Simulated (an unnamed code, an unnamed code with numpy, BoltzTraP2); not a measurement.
## ZnSe (Stilleite): electron mobility, acoustic against temperature, fitted and tested on a withheld row

System: ZnSe (Stilleite), 1 Zn and 1 Se in the cell, space group F-43m. Cell as run: a = 4.008, b = 4.008, c = 4.008 Å, angles 60.0, 60.0, 60.0°, 2 atoms. From the study “ZnSe (Stilleite): polar coupling, polarons and model mobilities”.

Method: DFT LDA, scalar-relativistic, plane waves, PAW (unnamed code). Settings shared by all rows: cutoff 420 eV. The relaxation-time mobilities include in-scattering, computed again from the inputs after a first pass without it. The continuum model cannot tell whether a carrier traps itself on a few atoms, as holes do in many halides and oxides. Two models stand side by side: the polaron model dresses the carrier and counts polar modes alone, while the relaxation-time model keeps the bare mass and adds acoustic and impurity scattering, so their mobilities need not agree. Hellwarth's formula also reads low where kT is well under the phonon energy, by about 3kT/2ħω. These are closed-form models on parabolic, isotropic bands, good for trends.

Models at n = N_ionised = 1e16 cm^-3; no intervalley or optical deformation scattering.

Computed values, one withheld:

```csv
temperature (K),"electron mobility, acoustic (cm²/Vs)"
100,509000
150,279000
200,181000
300,99000
400,?
500,46100
700,27800
```

**Question.** Fit the rows given and predict the electron mobility, acoustic at temperature = 400 K.

**Law.** Phonon-limited mobilities often follow a power of the temperature over a limited range, a straight line of ln μ against ln T. Only rows from 200 K up are used. In symbols, ln μ = c0 + c1 ln T, with electron mobility, acoustic in cm²/Vs.

**Fit.** Least squares on 4 rows: the means are 5.94195 for ln T and 11.1451 for ln μ; the sums about the means are Sxx = 0.916402 and Sxy = -1.37045. So c1 = Sxy/Sxx = -1.4955 and c0 = 11.1451 − c1 × 5.94195 = 20.031.

```csv
temperature (K),ln T,ln μ,computed,fit,computed − fit
200,5.2983,12.1063,181000,181206.5,-206.5
300,5.7038,11.5029,99000,98811.3,188.7
500,6.2146,10.7386,46100,46030.8,69.2
700,6.5511,10.2328,27800,27828.9,-28.9
```

The exponent is c1 = -1.5, so μ goes as T^-1.5 over this range. This recovers the T^(−3/2) law that the deformation-potential formula has built in.

**Prediction.** At temperature = 400 K, ln T = 5.9915, the fit gives ln μ = 11.0707, so the law predicts 64261.2 cm²/Vs. The computed value is 64400 cm²/Vs, 138.8 above the prediction (0.2 % of it). The row lies between fitted rows, so this is an interpolation.

Measured cost of this study's runs, whether or not they are used above (LDA, ZnSe, 2 atoms), all on 4 threads of Arm Neoverse V2, shared host:

| program | run | k-mesh | cutoff | dense mesh | runs | wall time |
| --- | --- | --- | --- | --- | --- | --- |
| unnamed code | SCF | 6×6×6 | 420 eV | – | 1 | 0.44 s |
| unnamed code | SCF | 8×8×8 | 420 eV | – | 1 | 0.75 s |
| unnamed code | SCF, dense-mesh levels and bands, from a saved state | 8×8×8 | 420 eV | 20×20×20 | 1 | 4.2 s |
| unnamed code | SCF and states at listed k-points, from a saved state | 8×8×8 | 420 eV | – | 1 | 2 s |
| BoltzTraP2 | BoltzTraP2 interpolation and integration | – | – | 20×20×20 | 1 | 4.5 s |
| unnamed code | SCF and states at listed k-points | 6×6×6 | 420 eV | – | 4 | 0.67 to 1 s each |
| unnamed code | relaxation of atoms and states at listed k-points | 6×6×6 | 420 eV | – | 2 | 2.8 to 2.9 s each |
| unnamed code | DFPT phonons | 8×8×8 | 420 eV | – | 1 | 18 s |

[Launcher and loader lines and one remark on files are left out of these logs.]

[Logs are printed without paths, hosts, clocks, repeated set-up lines and the standing remarks that a program may print on its own settings, such as how far it seeks lower states.]

[Hosts, paths, dates, database ids (printed as entryN), source tags and the programs' standing remarks are cut or masked in the printed files.]
